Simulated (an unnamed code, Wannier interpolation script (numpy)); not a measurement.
# VRu: cost and accuracy of the Hall conductivities, part 2 of 3

Aim: repeat the whole chain for VRu with tighter settings, and see what each step buys.

unnamed code; PBE, plane waves, spinors with spin–orbit coupling; Wannier interpolation.

So far. Step 5 (SCF on spinors, the unnamed code): The largest moment ends at 0.49 μB, far under the largest typed one. Step 5 (SCF on spinors, the unnamed code): Against the run before, the free energy moves by -232 meV an atom.

## 6. The Wannier set

Level of this step: PBE plane-wave DFT on spinors with spin-orbit coupling, norm-conserving fully relativistic potentials; Wannier functions (unnamed code).

The Wannier step is made anew for this run.

Trial orbitals: V 4s, V 4p, V 3d, Ru 5s, Ru 5p and Ru 4d (36 spinor functions). The windows are counted from the Fermi energy of the run before: outer to 44.2 eV above it, frozen to 3.0 eV.

input.yaml

```yaml
crystal:
  lattice:
    - [2.99, 0.0, 0.0]
    - [0.0, 2.99, 0.0]
    - [0.0, 0.0, 2.99]
  atoms:
    - { symbol: V, position: [0.5, 0.5, 0.5], spin: 1.5, spin_axis: [0.0, 0.0, 1.0] }
    - { symbol: Ru, position: [0.0, 0.0, 0.0], spin: 1.5, spin_axis: [0.0, 0.0, 1.0] }
kpoints:
  mp_grid: { grid: [7, 7, 7] }
scf:
  occupations: { method: fermi_dirac, width: 0.05 }
  n_extra_bands: 25
  max_iter: 120
hamiltonian:
  xc: pbe
  pseudopotentials: { kind: nc_fr }
magnetization:
  noncollinear: true
  spin_orbit: true
basis:
  ecutwfc: 910.0
checkpoint:
  read: ck
  post_process_only: true
output:
  wannier:
    kmesh: [5, 5, 5]
    projections:
      - { species: V, l: s, shell: 4 }
      - { species: V, l: p, shell: 4 }
      - { species: V, l: d, shell: 3 }
      - { species: Ru, l: s, shell: 5 }
      - { species: Ru, l: p, shell: 5 }
      - { species: Ru, l: d, shell: 4 }
    seedname: w
    disentanglement:
      window: [12.94, 65.33]
      frozen_window: [12.94, 24.15]
      conv_tol: 1.0e-07
      mix: 1.0
    minimise: true
    conv_tol: 1.0e-05
    max_iter: 1500
    write_tb: true
    ahc: { kmesh: [15, 15, 15], sigma_tolerance_s_per_cm: 25.0 }
```

Started as:

```
$ dft run input.yaml --threads 2 --pin off --max-ram 5120MiB --backend cpu --events-out ev --progress --plain --runs-dir out
```

Numbers of over 12 decimals in the logs are rounded to 6 here.

The log of the run:

```text
[...]
V: the file doesn't list 4p, so it is added from the neutral free atom
Ru: the file doesn't list 5p, so it is added from the neutral free atom
[...]
Crystal: 2 atoms, lattice volume = 26.731 Å³
Basis set: ecut = 910 eV, 1743 PW (Γ)
Bands: 54, of which v1, the nominal top of the filled ones, is band 29 counted from 1 (28 counted from 0)
Symmetry: 8 space group operations + 8 with time reversal
[...]
k-point 0: bands = [... 25 lower, 19.0721, 19.1700, 19.2079, 21.7191, 21.7194, 21.9763, 21.9767, 23.1853, ... 21 higher]
  k-point 1: bands = [... 25 lower, 19.0583, 19.2139, 19.2982, 21.3556, 21.6122, 21.8604, 22.1153, 22.5426, ... 21 higher]
  k-point 2: bands = [... 25 lower, 18.9907, 19.6085, 19.6901, 20.4153, 20.6781, 21.3891, 21.4789, 21.8899, ... 21 higher]
  k-point 39: bands = [... 25 lower, 19.0440, 19.0974, 19.1499, 21.5307, 21.5399, 21.5814, 21.5923, 22.5333, ... 21 higher]
[...]
[key lines of the parts left out:]
Magnetization: |M| = 0.5052 μB,  M = (+0.0000, +0.0000, +0.5052) μB
Free energy (F): -4759.052493 eV
Fermi energy:    21.150908 eV
```

Wall time 8.6 min (2 threads of Arm Neoverse N1, shared host); peak memory 1.4 GiB.

Numbers from this step:

| Item | Value |
| --- | --- |
| gauge-invariant spread | 27.15 Å² |
| total spread | 32.70 Å² |
| line searches of the spread | 32 |
| subspace iterations | 65 |
| mean miss of frozen states between mesh points | 0.002270 eV |

The run warns that some states missed the solver's threshold; the test on the path below shows whether that reached the model.

## 7. Berry-phase sums

The script again builds its own model from the overlaps and sums it.

berry.in

```
seed = w
model = projections
fermi_energy = 21.15091
temperature = 200
threads = 2
electrons = 13
moments = -0.000 0.000 0.493  -0.000 -0.000 -0.047
meshes = 15 15 15  35 35 35  55 55 55
reduce_mesh = true
outer_window = 12.94 65.21
frozen_window = 12.94 24.15
subspace_iterations = 15
spread_steps = 150
start = atomic
broadening = 0.1
plane = -0.0 -0.5 -0.5  0 1 0  0 0 1
plane_points = 61
node_window = 0.2
node_mesh = 14
tight_binding_limit = true
bands_file = bands.tsv
path = 0 0 0  0 0.5 0  0.5 0.5 0  0 0 0  0.5 0.5 0.5  0 0.5 0
check_window = 1.5
```

Started as:

```
$ python berry.py berry.in
```

The log of the run:

```text
Wannier interpolation of Berry-phase quantities

 bands 86, functions 36, k-points 125 (5 5 5), neighbours 6
 states in the outer window: 64 to 69; frozen: 20 to 22
 subspace: Omega_I = 27.1941 A^2 after 15 iterations; least singular value of the projections 3.55e-02; spread descent 49 steps; share on the trial orbitals 0.9873
 total spread 43.7792 A^2
   n      centre (A)                     spread (A^2)
   1    1.4950    1.4950    1.4950     1.5121
   2    1.4950    1.4950    1.4950     1.5136
   3    1.4950    1.4950    1.4950     1.8570
   4    1.4950    1.4950    1.4950     1.8722
   5    1.4950    1.4950    1.4950     1.8570
   6    1.4950    1.4950    1.4950     1.8722
[...]
sums are averaged over 16 operations of the point group (8 with time reversal)
 Fermi level of the model for 13 electrons at 200 K: 21.1725 eV (+22 meV from the typed one)

 bands on the path within 1.5 eV of the Fermi level: miss against the run's own, r.m.s. 15.5 meV, largest 98 meV (1117 levels)
 model ready after 31 s

 anomalous Hall conductivity at the Fermi level (S/cm)
   mesh            T = 0: yz          zx          xy    |  T: yz          zx          xy       seconds   points summed
   15   15   15          0.0         0.0      -207.8  |         0.0         0.0      -234.0       9.8      3375
   35   35   35          0.0         0.0       -46.5  |         0.0         0.0      -140.9      13.8      5000
   55   55   55          0.0         0.0      -235.1  |         0.0         0.0      -167.2      43.8     15750
 mesh 15 15 15: spin Hall z:xy x:yz y:zx       6.5    -339.7    -215.3; orbital    4668.1    4598.7    4478.8; Nernst   0.000   0.000  -4.863
 mesh 35 35 35: spin Hall z:xy x:yz y:zx     -11.7    -105.0    -185.9; orbital    4836.9    4795.7    4817.9; Nernst   0.000   0.000  -1.642
 mesh 55 55 55: spin Hall z:xy x:yz y:zx      12.1    -266.0    -308.3; orbital    4765.4    4680.0    4703.3; Nernst   0.000   0.000  -1.223
 without the off-diagonal position elements, mesh 35 35 35, at T:         0.0         0.0      -139.3
 largest part removed by the averaging on the shifted mesh 15 15 15 (noise of model and mesh): ahc 148, shc 169, ohc 349

 at the Fermi level, T = 200 K: states below 13.000, density of states 2.670 /eV a cell
 anomalous Nernst conductivity yz zx xy (A/(m K)):     0.000     0.000    -1.223
 plasma energies xx yy zz (eV):    6.240    6.240    6.249
 spin moment of the model (muB):    0.000    0.000    0.578
 orbital moment about the atoms (muB):   0.0000   0.0000  -0.0101
 spin Hall conductivity ((hbar/e) S/cm); rows current, columns field
   x         0.0        0.0        0.0
             0.0        0.0     -266.0
             0.0      308.3        0.0
   y         0.0        0.0      266.0
             0.0        0.0        0.0
          -308.3        0.0        0.0
   z         0.0       12.1        0.0
           -12.1        0.0        0.0
             0.0        0.0        0.0
 orbital (atom-centred) Hall conductivity ((hbar/e) S/cm); rows current, columns field
   x         0.0        0.0        0.0
             0.0        0.0     4680.0
             0.0    -4703.3        0.0
   y         0.0        0.0    -4680.0
             0.0        0.0        0.0
          4703.3        0.0        0.0
   z         0.0     4765.4        0.0
         -4765.4        0.0        0.0
             0.0        0.0        0.0
[...]
curvature map on 61 x 61 points: largest |Omega| x y z (A^2)        0.0      262.6      264.6

 touching points of neighbouring bands within 0.2 eV: 40 found (25 s; the search isn't exhaustive)
    k (fractional)              lower band  E-EF (eV)  Chern number
  -0.2018   0.1551  -0.5000       13      -0.174 line or unresolved
   0.1551  -0.2018  -0.5000       13      -0.174 line or unresolved
  -0.1997   0.5000   0.1583       13      -0.173 line or unresolved
   0.5000  -0.1997   0.1583       13      -0.173 line or unresolved
   0.3853  -0.2100   0.0000       14      -0.179 line or unresolved
  -0.2100   0.3853   0.0000       14      -0.179 line or unresolved
  -0.4610   0.0250  -0.5000        9      -0.067 line or unresolved
   0.0250  -0.4610   0.5000        9      -0.067 line or unresolved
   0.3059   0.2240   0.0000       14       0.022 line or unresolved
   0.2240   0.3059   0.0000       14       0.022 line or unresolved
  -0.4618  -0.4937   0.0000        9      -0.054 line or unresolved
   0.0192   0.2757   0.2349       14       0.113 line or unresolved
   0.2757   0.0192   0.2349       14       0.113 line or unresolved
   0.1494   0.0000  -0.2521       15       0.102 line or unresolved
   0.0000   0.1494  -0.2521       15       0.102 line or unresolved
   0.3959  -0.2089   0.0000       14      -0.196 line or unresolved
  -0.2089   0.3959   0.0000       14      -0.196 line or unresolved
   0.1555   0.2259   0.0000       13      -0.011 line or unresolved
   0.2259   0.1555   0.0000       13      -0.011 line or unresolved
  -0.0394  -0.4671  -0.5000        9      -0.008 line or unresolved
  -0.4671  -0.0394   0.5000        9      -0.008 line or unresolved
   0.1601  -0.1936   0.0000       13       0.109 line or unresolved
  -0.1936   0.1601   0.0000       13       0.109 line or unresolved
  -0.1504   0.0000   0.2943       14      -0.107       -1
   0.0000  -0.1504   0.2943       14      -0.107       -1
  -0.4681  -0.4780   0.0000        9      -0.050 line or unresolved
   0.0000   0.1181  -0.4078       16       0.102 line or unresolved
   0.1997  -0.5000  -0.1583       13      -0.173 line or unresolved
  -0.5000   0.1997  -0.1583       13      -0.173 line or unresolved
   0.2757  -0.0192  -0.2349       14       0.113 line or unresolved
  -0.0192   0.2757  -0.2349       14       0.113 line or unresolved
  -0.2769   0.0000   0.2303       14       0.097 line or unresolved
   0.0000  -0.2769   0.2303       14       0.097 line or unresolved
   0.0700   0.0060  -0.5000       16      -0.035 line or unresolved
   0.0060   0.0700  -0.5000       16      -0.035 line or unresolved
   0.2191   0.3589  -0.1248       13      -0.011 line or unresolved
   0.3589   0.2191  -0.1248       13      -0.011 line or unresolved
   0.1486  -0.2497   0.0000       15       0.114 line or unresolved
  -0.2497   0.1486   0.0000       15       0.114 line or unresolved
   0.2088  -0.1426  -0.5000       13      -0.179 line or unresolved

 done after 145 s
```

Wall time 2.4 min (2 threads); peak memory 0.57 GiB; 3.8 min of CPU time.

Counting electrons on the dense mesh moves the Fermi energy by +22 meV from the typed one; the mesh and smearing of the self-consistent run and the miss of the model all enter. All sums of the script use the moved value.

The model follows the run's bands within 1.5 eV of the Fermi energy to 16 meV r.m.s. and 98 meV at worst, inside the 50 and 400 meV that were set as limits.

On the meshes from coarse to fine the Hall conductivity along the spin axis at 200 K reads -234, -141 and -167 S/cm. The last step changes it by about 16 %, so the sum is not converged.

On the meshes from coarse to fine the spin Hall component z:xy at 200 K reads 6, -12 and 12 (hbar/e) S/cm. The value is small, and the last step changes it by about 24.

## 8. SCF on spinors, the unnamed code

The chain is run anew with the cutoff, the self-consistent mesh, the Wannier mesh and the top of the frozen window raised together, so their effects aren't told apart.

Starting order: parallel moments, majority spin along (0.00, 0.00, 1.00).

input.yaml, the sections that differ from step 6:

```yaml
kpoints:
  mp_grid: { grid: [9, 9, 9] }
  band_path:
    path:
      - [0.0, 0.0, 0.0]
      - [0.0, 0.5, 0.0]
      - [0.5, 0.5, 0.0]
      - [0.0, 0.0, 0.0]
      - [0.5, 0.5, 0.5]
      - [0.0, 0.5, 0.0]
    npoints: 15
basis:
  ecutwfc: 1140.0
output:
  write_bands: true
  eigenvalues: true
checkpoint:
  write: ck
# crystal, scf, hamiltonian, magnetization: as in step 6
```

Started as:

```
$ dft run input.yaml --threads 2 --pin off --max-ram 5120MiB --backend cpu --events-out ev --progress --plain --runs-dir out
```

The log of the run:

```text
[...]
Crystal: 2 atoms, lattice volume = 26.731 Å³
Basis set: ecut = 1140 eV, 2325 PW (Γ)
Bands: 54, of which v1, the nominal top of the filled ones, is band 29 counted from 1 (28 counted from 0)
Symmetry: 8 space group operations + 8 with time reversal
[...]
k-points: 75 of 729 (time reversal used)
[...]
k-point 0: bands = [... 25 lower, 19.0941, 19.1849, 19.2276, 21.6620, 21.6628, 22.0662, 22.0670, 23.1584, ... 21 higher]
  k-point 1: bands = [... 25 lower, 19.0507, 19.2065, 19.2623, 21.4354, 21.7461, 21.8386, 22.1483, 22.7404, ... 21 higher]
  k-point 2: bands = [... 25 lower, 19.0489, 19.3751, 19.5080, 20.8184, 21.2217, 21.8595, 21.9556, 21.9724, ... 21 higher]
  k-point 74: bands = [... 25 lower, 19.1372, 19.1953, 19.2496, 21.5169, 21.5228, 21.5512, 21.5586, 22.4680, ... 21 higher]
[key lines of the parts left out:]
SCF converged after 18 iterations
Magnetization: |M| = 0.6746 μB,  M = (-0.0000, +0.0000, +0.6746) μB
Free energy (F): -4759.132230 eV
Fermi energy:    21.141066 eV
```

It took 3.9 min on 2 threads; peak memory 0.81 GiB.

Read from the output:

```yaml
fermi_energy: 21.14 eV
magnetization: 0.6746 μB
```

The run ends ferromagnetic; some typed moments changed sign, turned or fell under 0.15 μB.

Against the run before, the free energy moves by -40 meV an atom.

## 9. Overlaps and projections

The Wannier step is made anew for this run.

Trial orbitals: V 4s, V 4p, V 3d, Ru 5s, Ru 5p and Ru 4d (36 spinor functions). The windows are counted from the Fermi energy of the run before: outer to 44.2 eV above it, frozen to 4.0 eV.

input.yaml, the sections that differ from step 8:

```yaml
kpoints:
  mp_grid: { grid: [9, 9, 9] }
checkpoint:
  read: ck
  post_process_only: true
output:
  wannier:
    kmesh: [6, 6, 6]
    projections:
      - { species: V, l: s, shell: 4 }
      - { species: V, l: p, shell: 4 }
      - { species: V, l: d, shell: 3 }
      - { species: Ru, l: s, shell: 5 }
      - { species: Ru, l: p, shell: 5 }
      - { species: Ru, l: d, shell: 4 }
    seedname: w
    disentanglement:
      window: [12.92, 65.32]
      frozen_window: [12.92, 25.14]
      conv_tol: 1.0e-07
      mix: 0.5
    minimise: true
    conv_tol: 1.0e-05
    max_iter: 1500
    write_tb: true
    ahc: { kmesh: [18, 18, 18], sigma_tolerance_s_per_cm: 10.0 }
# crystal, scf, hamiltonian, magnetization, basis: as in step 8
```

The log of the run:

```text
[...]
V: the file doesn't list 4p, so it is added from the neutral free atom
Ru: the file doesn't list 5p, so it is added from the neutral free atom
[...]
Crystal: 2 atoms, lattice volume = 26.731 Å³
Basis set: ecut = 1140 eV, 2325 PW (Γ)
Bands: 54, of which v1, the nominal top of the filled ones, is band 29 counted from 1 (28 counted from 0)
Symmetry: 8 space group operations + 8 with time reversal
[...]
k-point 0: bands = [... 25 lower, 19.0941, 19.1849, 19.2276, 21.6620, 21.6628, 22.0662, 22.0670, 23.1584, ... 21 higher]
  k-point 1: bands = [... 25 lower, 19.0507, 19.2065, 19.2623, 21.4354, 21.7461, 21.8386, 22.1483, 22.7404, ... 21 higher]
  k-point 2: bands = [... 25 lower, 19.0489, 19.3751, 19.5080, 20.8184, 21.2217, 21.8595, 21.9556, 21.9724, ... 21 higher]
  k-point 74: bands = [... 25 lower, 19.1372, 19.1953, 19.2496, 21.5169, 21.5228, 21.5512, 21.5586, 22.4680, ... 21 higher]
[...]
[key lines of the parts left out:]
Magnetization: |M| = 0.6746 μB,  M = (+0.0000, -0.0000, +0.6746) μB
Free energy (F): -4759.132230 eV
Fermi energy:    21.141066 eV
```

It took 19 min on 2 threads; peak memory 2.8 GiB; 37 min of CPU time.

Read from the output:

```yaml
gauge_invariant_spread: 27.85 Å²
total_spread: 33.49 Å²
line_searches_of_the_spread: 34
subspace_iterations: 149
mean_miss_of_frozen_states_between_mesh_points: 0.001505 eV
```

The run warns that some states missed the solver's threshold; the test on the path below shows whether that reached the model.

(Continued in part 3 of 3.)

[Logs and program files are shortened in this print: banners, set-up blocks, solver, clock and traceback lines can be left out without a mark of their own.]

[Logs are printed without paths, hosts, clocks, repeated set-up lines and the standing remarks that a program may print on its own settings, such as how far it seeks lower states.]

[Hosts, paths, dates, database ids (printed as entryN), source tags and the programs' standing remarks are cut or masked in the printed files.]

[Where a cell is said to come from a database of computed structures, the database is the Materials Project.]

[Lattice constants of own cells that a recipe calls measured were typed without a cited source.]
